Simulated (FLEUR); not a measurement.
# Li2CuO2: parallel and opposed starts, part 2 of 3

Aim: find out whether Li2CuO2 carries moments, and which collinear order costs least.

FLEUR MaX-R8.1; LDA (VWN) with U = 6 eV on Cu d; all-electron FLAPW, Dirac cores, scalar-relativistic bands.

So far. Step 2 (Start 1: ferro +): After 22 cycles the largest moment stands at 0.668 μB.

## (3) Order 2, typed as antiferro q=(1/2,1/2,1/2) +-

Another pattern of signs weighs the neighbour shells otherwise.

The cell is doubled to 10 atoms to hold this order. The mesh is halved along the doubled vector, so that both cells sample the same points. The k list default-1 (kpts.xml, not shown) is a Γ-centred 5×10×10 mesh.

The input, inp.xml:

```
<?xml version="1.0" encoding="UTF-8" standalone="no"?>
<fleurInput fleurInputVersion="0.39">
   <comment>
      Li2CuO2
   </comment>
   <calculationSetup>
      <cutoffs Kmax="4.4" Gmax="13.2" GmaxXC="13.2" numbands="0"/>
      <scfLoop itmax="130" minDistance="0.0001" maxIterBroyd="15" imix="Anderson" alpha="0.05" precondParam="0.0" spinf="2.0" sdNocoIR="T"/>
      <coreElectrons ctail="T" frcor="F" kcrel="0" coretail_lmax="0"/>
      <xcFunctional name="vwn" relativisticCorrections="F"/>
      <magnetism jspins="2"/>
      <soc l_soc="F" theta="0.0" phi="0.0" spav="F"/>
      <expertModes spex="0" secvar="F"/>
      <geometryOptimization l_f="F" forcealpha="1.0" forcemix="BFGS" epsdisp="0.00001" epsforce="0.00001"/>
      <ldaU l_linMix="F" mixParam="0.05" spinf="1.0"/>
   </calculationSetup>
   <cell>
      <bzIntegration valenceElectrons="50.0" mode="hist" fermiSmearingEnergy="0.00293995">
         <kPointListSelection listName="default-1"/>
         <xi:include xmlns:xi="http://www.w3.org/2001/XInclude" href="kpts.xml"> </xi:include>
      </bzIntegration>
      <xi:include xmlns:xi="http://www.w3.org/2001/XInclude" href="sym.xml"> </xi:include>
      <bulkLattice scale="1.0">
         <bravaisMatrix>
            <row-1>   -5.4050324561034113     6.9059474305669610    17.7207177608240372</row-1>
            <row-2>    0.0000000000000000     0.0000000000000000    17.7207177608240372</row-2>
            <row-3>    0.0000000000000000     6.9059474305669610     0.0000000000000000</row-3>
         </bravaisMatrix>
      </bulkLattice>
   </cell>
   <atomSpecies>
      <species name="Lithium (Li)" element="Li" atomicNumber="3">
         <mtSphere radius="1.79" gridPoints="593" logIncrement="0.016"/>
         <atomicCutoffs lmax="6" lnonsphr="4"/>
         <electronConfig flipSpins="F">
            <coreConfig>(1s1/2)</coreConfig>
            <valenceConfig>(2s1/2)</valenceConfig>
            <stateOccupation state="(2s1/2)" spinUp="0.500000" spinDown="0.500000"/>
         </electronConfig>
         <energyParameters s="2" p="2" d="3" f="4"/>
      </species>
      <species name="Copper (Cu1.000" element="Cu" atomicNumber="29">
         <mtSphere radius="1.81" gridPoints="599" logIncrement="0.02"/>
         <atomicCutoffs lmax="8" lnonsphr="6"/>
         <electronConfig flipSpins="F">
            <coreConfig>(1s1/2) (2s1/2) (2p1/2) (2p3/2) (3s1/2) (3p1/2) (3p3/2)</coreConfig>
            <valenceConfig>(4s1/2) (3d3/2) (3d5/2)</valenceConfig>
            <stateOccupation state="(4s1/2)" spinUp="1.0" spinDown="0.0"/>
         </electronConfig>
         <energyParameters s="4" p="4" d="3" f="4"/>
         <ldaU l="2" U="6.0" J="0.0" l_amf="F"/>
      </species>
      <species name="Copper (Cu-1.000" element="Cu" atomicNumber="29">
         <mtSphere radius="1.81" gridPoints="599" logIncrement="0.02"/>
         <atomicCutoffs lmax="8" lnonsphr="6"/>
         <electronConfig flipSpins="F">
            <coreConfig>(1s1/2) (2s1/2) (2p1/2) (2p3/2) (3s1/2) (3p1/2) (3p3/2)</coreConfig>
            <valenceConfig>(4s1/2) (3d3/2) (3d5/2)</valenceConfig>
            <stateOccupation state="(4s1/2)" spinUp="0.0" spinDown="1.0"/>
         </electronConfig>
         <energyParameters s="4" p="4" d="3" f="4"/>
         <ldaU l="2" U="6.0" J="0.0" l_amf="F"/>
      </species>
      <species name="Oxygen (O)" element="O" atomicNumber="8">
         <mtSphere radius="1.79" gridPoints="593" logIncrement="0.018"/>
         <atomicCutoffs lmax="6" lnonsphr="4"/>
         <electronConfig flipSpins="F">
            <coreConfig>(1s1/2)</coreConfig>
            <valenceConfig>(2s1/2) (2p1/2) (2p3/2)</valenceConfig>
            <stateOccupation state="(2p1/2)" spinUp="0.666667" spinDown="0.666667"/>
            <stateOccupation state="(2p3/2)" spinUp="1.333333" spinDown="1.333333"/>
         </electronConfig>
         <energyParameters s="2" p="2" d="3" f="4"/>
      </species>
   </atomSpecies>
   <atomGroups>
      <atomGroup species="Lithium (Li)">
         <relPos label="                   1">.0000000000 .2869000000 1.000/2.000</relPos>
         <relPos label="                   4">.0000000000 -.2869000000 1.000/2.000</relPos>
         <force calculate="T" relaxXYZ="TTT"/>
      </atomGroup>
      <atomGroup species="Lithium (Li)">
         <relPos label="                   2">1.000/2.000 .2869000000 1.000/2.000</relPos>
         <relPos label="                   3">1.000/2.000 -.2869000000 1.000/2.000</relPos>
         <force calculate="T" relaxXYZ="TTT"/>
      </atomGroup>
      <atomGroup species="Copper (Cu1.000">
         <relPos label="                   5">.0000000000 .0000000000 1.000/2.000</relPos>
         <force calculate="T" relaxXYZ="TTT"/>
      </atomGroup>
      <atomGroup species="Copper (Cu-1.000">
         <relPos label="                   6">1.000/2.000 .0000000000 1.000/2.000</relPos>
         <force calculate="T" relaxXYZ="TTT"/>
      </atomGroup>
      <atomGroup species="Oxygen (O)">
         <relPos label="                   7">.0000000000 .3577000000 .0000000000</relPos>
         <relPos label="                   9">.0000000000 -.3577000000 .0000000000</relPos>
         <force calculate="T" relaxXYZ="TTT"/>
      </atomGroup>
      <atomGroup species="Oxygen (O)">
         <relPos label="                   8">1.000/2.000 .3577000000 .0000000000</relPos>
         <relPos label="                  10">1.000/2.000 -.3577000000 .0000000000</relPos>
         <force calculate="T" relaxXYZ="TTT"/>
      </atomGroup>
   </atomGroups>
   <output dos="F" band="F" slice="F">
      <bandDOS minEnergy="-.5*Htr" maxEnergy="0.5*Htr" sigma="0.015" storeEVData="T"/>
      <plotting iplot="0" polar="F">
         <plot TwoD="T" vec1="  1.0  0.0  0.0" vec2="  0.0  1.0  0.0" vec3="  0.0  0.0  1.0" zero="  0.0  0.0  0.0" file="plot"/>
      </plotting>
      <moessbauerParams electricFieldGradient="F" isomerShift="F" coreHyperfine="F" valenceHyperfine="F"/>
   </output>
</fleurInput>
```

The input, crystal.txt:

```
Li2CuO2
&input film=F cartesian=F /
-2.86022000000  3.65447000000  9.37740000000
0.00000000000  0.00000000000  9.37740000000
0.00000000000  3.65447000000  0.00000000000
1.8897261246
1.0 1.0 1.0

10
3 0.00000000000  0.28690000000  0.50000000000
3 0.50000000000  0.28690000000  0.50000000000
3 0.50000000000  0.71310000000  0.50000000000
3 0.00000000000  0.71310000000  0.50000000000
29 0.00000000000  0.00000000000  0.50000000000 : 1.000
29 0.50000000000  0.00000000000  0.50000000000 : -1.000
8 0.00000000000  0.35770000000  0.00000000000
8 0.50000000000  0.35770000000  0.00000000000
8 0.00000000000  0.64230000000  0.00000000000
8 0.50000000000  0.64230000000  0.00000000000

&kpt div1=5 div2=10 div3=10 gamma=T /
```

Started as:

```bash
$ OMP_NUM_THREADS=1 inpgen -f crystal.txt > inpgen.log  # inp.xml is then edited as shown
$ OMP_NUM_THREADS=1 mpirun -n 8 fleur_MPI > fleur.log
```

What it wrote:

```text
[banner, memory and clock lines left out]
Welcome to FLEUR        (www.flapw.de)
      MaX-Release 8.1          (www.max-centre.eu)

 ========== k-point set info ==========
 Selected k-point list: default-1
 k-point list type: mesh
 0 x 0 x 0
 Number of k points: 256

 ------------Calculation Setup---------------------------
 Number of PE/node        :            8
 Number of OMP-threads    :            1
 k-points in parallel     :            8
 pe's per k-point         :            1
 No of k-point loops      :           32
 Eigenvalue solver        :       lapack
 Number of basis functions:          968
 Approximate size of matrices (H+S) per k-point:         0.014 GB
 no density matrix found ... skipping LDA+U
Nuclear radius smaller than smallest radial mesh point for atom type 1 -- skipping its core isomer shift
Nuclear radius smaller than smallest radial mesh point for atom type 2 -- skipping its core isomer shift
 Reset of history
 Iteration:     1   Distance:      46.44990477 me/bohr^3
Nuclear radius smaller than smallest radial mesh point for atom type 1 -- skipping its core isomer shift
Nuclear radius smaller than smallest radial mesh point for atom type 2 -- skipping its core isomer shift
 Iteration:     2   Distance:      29.54634876 me/bohr^3
Nuclear radius smaller than smallest radial mesh point for atom type 1 -- skipping its core isomer shift
Nuclear radius smaller than smallest radial mesh point for atom type 2 -- skipping its core isomer shift
 Iteration:     3   Distance:      25.40045156 me/bohr^3
Nuclear radius smaller than smallest radial mesh point for atom type 1 -- skipping its core isomer shift
Nuclear radius smaller than smallest radial mesh point for atom type 2 -- skipping its core isomer shift
 Iteration:     4   Distance:      18.87779589 me/bohr^3
Nuclear radius smaller than smallest radial mesh point for atom type 1 -- skipping its core isomer shift
Nuclear radius smaller than smallest radial mesh point for atom type 2 -- skipping its core isomer shift
 Iteration:     5   Distance:      18.07478523 me/bohr^3
Nuclear radius smaller than smallest radial mesh point for atom type 1 -- skipping its core isomer shift
Nuclear radius smaller than smallest radial mesh point for atom type 2 -- skipping its core isomer shift
 Iteration:     6   Distance:       7.94391039 me/bohr^3
Nuclear radius smaller than smallest radial mesh point for atom type 1 -- skipping its core isomer shift
Nuclear radius smaller than smallest radial mesh point for atom type 2 -- skipping its core isomer shift
 Iteration:     7   Distance:       8.31095807 me/bohr^3
Nuclear radius smaller than smallest radial mesh point for atom type 1 -- skipping its core isomer shift
Nuclear radius smaller than smallest radial mesh point for atom type 2 -- skipping its core isomer shift
 Iteration:     8   Distance:       1.39108150 me/bohr^3
Nuclear radius smaller than smallest radial mesh point for atom type 1 -- skipping its core isomer shift
Nuclear radius smaller than smallest radial mesh point for atom type 2 -- skipping its core isomer shift
 Iteration:     9   Distance:       1.46756342 me/bohr^3
Nuclear radius smaller than smallest radial mesh point for atom type 1 -- skipping its core isomer shift
Nuclear radius smaller than smallest radial mesh point for atom type 2 -- skipping its core isomer shift
 Iteration:    10   Distance:       0.98476906 me/bohr^3
Nuclear radius smaller than smallest radial mesh point for atom type 1 -- skipping its core isomer shift
Nuclear radius smaller than smallest radial mesh point for atom type 2 -- skipping its core isomer shift
 Iteration:    11   Distance:       0.83608261 me/bohr^3
Nuclear radius smaller than smallest radial mesh point for atom type 1 -- skipping its core isomer shift
Nuclear radius smaller than smallest radial mesh point for atom type 2 -- skipping its core isomer shift
 Iteration:    12   Distance:       0.18749219 me/bohr^3
Nuclear radius smaller than smallest radial mesh point for atom type 1 -- skipping its core isomer shift
Nuclear radius smaller than smallest radial mesh point for atom type 2 -- skipping its core isomer shift
 Iteration:    13   Distance:       0.09083135 me/bohr^3
Nuclear radius smaller than smallest radial mesh point for atom type 1 -- skipping its core isomer shift
Nuclear radius smaller than smallest radial mesh point for atom type 2 -- skipping its core isomer shift
 Iteration:    14   Distance:       0.03093707 me/bohr^3
Nuclear radius smaller than smallest radial mesh point for atom type 1 -- skipping its core isomer shift
Nuclear radius smaller than smallest radial mesh point for atom type 2 -- skipping its core isomer shift
 Iteration:    15   Distance:       0.00363626 me/bohr^3
Nuclear radius smaller than smallest radial mesh point for atom type 1 -- skipping its core isomer shift
Nuclear radius smaller than smallest radial mesh point for atom type 2 -- skipping its core isomer shift
 Iteration:    16   Distance:       0.00353212 me/bohr^3
Nuclear radius smaller than smallest radial mesh point for atom type 1 -- skipping its core isomer shift
Nuclear radius smaller than smallest radial mesh point for atom type 2 -- skipping its core isomer shift
 Iteration:    17   Distance:       0.00305794 me/bohr^3
Nuclear radius smaller than smallest radial mesh point for atom type 1 -- skipping its core isomer shift
Nuclear radius smaller than smallest radial mesh point for atom type 2 -- skipping its core isomer shift
 Iteration:    18   Distance:       0.00188971 me/bohr^3
Nuclear radius smaller than smallest radial mesh point for atom type 1 -- skipping its core isomer shift
Nuclear radius smaller than smallest radial mesh point for atom type 2 -- skipping its core isomer shift
 Iteration:    19   Distance:       0.00036509 me/bohr^3
Nuclear radius smaller than smallest radial mesh point for atom type 1 -- skipping its core isomer shift
Nuclear radius smaller than smallest radial mesh point for atom type 2 -- skipping its core isomer shift
 Iteration:    20   Distance:       0.00007006 me/bohr^3

 ********************************************************************
 Run finished successfully
 Stop message:
   all done
 ********************************************************************

--- out.xml (last complete iteration) ---
<iteration numberForCurrentRun="   20" overallNumber="   20">
         [... left out ...]
         <bandgap value="1.8435172435" units="eV"/>
         <sumValenceSingleParticleEnergies value="-4.2972987908" units="Htr"/>
         <FermiEnergy value="0.1183652874" units="Htr"/>
         <valenceDensity>
            <mtCharges spin="1">
               <mtCharge atomType="1" total="0.1416939" s="0.0378515" p="0.0832936" d="0.0164822" f="0.0032472"/>
               <mtCharge atomType="2" total="0.1353657" s="0.0362219" p="0.0789295" d="0.0161848" f="0.0032150"/>
               <mtCharge atomType="3" total="4.7775388" s="0.0882654" p="0.0703409" d="4.6120628" f="0.0057211"/>
               <mtCharge atomType="4" total="4.1136387" s="0.0903383" p="0.0713536" d="3.9454480" f="0.0054987"/>
               <mtCharge atomType="5" total="2.7683920" s="0.8411480" p="1.9175822" d="0.0069436" f="0.0019591"/>
               <mtCharge atomType="6" total="2.9194782" s="0.8507177" p="2.0570282" d="0.0085430" f="0.0022934"/>
            </mtCharges>
            <mtCharges spin="2">
               <mtCharge atomType="1" total="0.1353657" s="0.0362219" p="0.0789295" d="0.0161848" f="0.0032150"/>
               <mtCharge atomType="2" total="0.1416939" s="0.0378515" p="0.0832936" d="0.0164822" f="0.0032472"/>
               <mtCharge atomType="3" total="4.1136387" s="0.0903383" p="0.0713536" d="3.9454480" f="0.0054987"/>
               <mtCharge atomType="4" total="4.7775388" s="0.0882654" p="0.0703409" d="4.6120628" f="0.0057211"/>
               <mtCharge atomType="5" total="2.9194782" s="0.8507177" p="2.0570282" d="0.0085430" f="0.0022934"/>
               <mtCharge atomType="6" total="2.7683920" s="0.8411480" p="1.9175822" d="0.0069436" f="0.0019591"/>
            </mtCharges>
            <spinDependentCharge spin="1" total="25.0000000" interstitial="4.1789630" mtSpheres="20.8210370"/>
            <spinDependentCharge spin="2" total="25.0000000" interstitial="4.1789630" mtSpheres="20.8210370"/>
            <totalCharge value="50.0000000000"/>
         </valenceDensity>
         [... left out ...]
         <magneticMomentsInMTSpheres units="muBohr">
            <globalMagMoment atomType="1" vec="0.00000   0.00000   0.00631"/>
            <localMagMoment atomType="1" vec="0.00000   0.00000   0.00631"/>
            <globalMagMoment atomType="2" vec="0.00000   0.00000  -0.00631"/>
            <localMagMoment atomType="2" vec="0.00000   0.00000  -0.00631"/>
            <globalMagMoment atomType="3" vec="0.00000   0.00000   0.66445"/>
            <localMagMoment atomType="3" vec="0.00000   0.00000   0.66445"/>
            <globalMagMoment atomType="4" vec="0.00000   0.00000  -0.66445"/>
            <localMagMoment atomType="4" vec="0.00000   0.00000  -0.66445"/>
            <globalMagMoment atomType="5" vec="0.00000   0.00000  -0.15107"/>
            <localMagMoment atomType="5" vec="0.00000   0.00000  -0.15107"/>
            <globalMagMoment atomType="6" vec="0.00000   0.00000   0.15107"/>
            <localMagMoment atomType="6" vec="0.00000   0.00000   0.15107"/>
         </magneticMomentsInMTSpheres>
         [... left out ...]
         <totalEnergy value="    -3633.8794337043" units="Htr">
            <sumOfEigenvalues value="    -2060.3582494907">
               <coreElectrons value="-2056.0609506999"/>
               <valenceElectrons value="-4.2972987908"/>
            </sumOfEigenvalues>
            <densityCoulombPotentialIntegral value="-5522.7309417445"/>
            <densityEffectivePotentialIntegral value="-5747.0215745750"/>
            <chargeDenXCDenIntegral value="-169.6070535576"/>
            <FockExchangeEnergyValence value="0.0000000000"/>
            <FockExchangeEnergyCore value="0.0000000000"/>
         [... left out ...]
            <dftUCorrection value="-1.6873713932"/>
            <tkbTimesEntropy value="0.0000000000"/>
            <freeEnergy value="-3633.8794337043"/>
            <extrapolationTo0K value="-3633.8794337043"/>
         </totalEnergy>
         [... left out ...]
         <ldaUDensityMatrixConvergence>
            <distance spin="1" distance="0.000002"/>
            <distance spin="2" distance="0.000002"/>
         </ldaUDensityMatrixConvergence>
         <densityConvergence units="me/bohr^3">
            <chargeDensity spin="1" distance="0.0000458468"/>
            <chargeDensity spin="2" distance="0.0000458467"/>
            <overallChargeDensity distance="0.0000700634"/>
            <spinDensity distance="0.0000591507"/>
         </densityConvergence>
      </iteration>
```

Wall time 8.3 min (8 MPI ranks of AMD EPYC 7B13 (Zen 3), shared host); peak memory 1.4 GiB; 66 min of CPU time.

Spin moment in the muffin-tin sphere by atom:

| atom | spin moment in the muffin-tin sphere (μB) |
| --- | --- |
| Li1 | 0.006 |
| Li2 | -0.006 |
| Li3 | -0.006 |
| Li4 | 0.006 |
| Cu5 | 0.664 |
| Cu6 | -0.664 |
| O7 | -0.151 |
| O8 | 0.151 |
| O9 | -0.151 |
| O10 | 0.151 |

Read from the output:

| Item | Value |
| --- | --- |
| free energy | -98882.8968 eV |
| program's band gap on this mesh (in a metal only a level spacing) | 1.844 eV |
| magnetization | 0 μB |
| final state | antiferromagnetic |

It lies 3.12 meV a seeded atom under the first start, and its largest moment is 0.664 μB against 0.668 μB.

## (4) Energies of the orders

Free energies are divided by the number of seeded atoms, so that cells of unlike size compare. Wavevectors q in the names are fractions of the primitive cell's reciprocal vectors.

Orders:

| start | final state | typed order kept | energy over the lowest (meV a seeded atom) | largest sphere moment (μB) | net moment (μB a primitive cell) | mesh matched | CPU time (s) |
| --- | --- | --- | --- | --- | --- | --- | --- |
| ferro + | ferromagnetic | yes | 3.123 | 0.6677 | 1 | yes | 600.1 |
| antiferro q=(1/2,1/2,1/2) +- | antiferromagnetic | yes | 0 | 0.6644 | 0 | yes | 3965 |

[end of part 2 of 3]

[Logs and program files are shortened in this print: banners, set-up blocks, solver, clock and traceback lines can be left out without a mark of their own.]

[Logs are printed without paths, hosts, clocks, repeated set-up lines and the standing remarks that a program may print on its own settings, such as how far it seeks lower states.]

[Hosts, paths, dates, database ids (printed as entryN), source tags and the programs' standing remarks are cut or masked in the printed files.]

[Where a cell is said to come from a database of computed structures, the database is the Materials Project.]
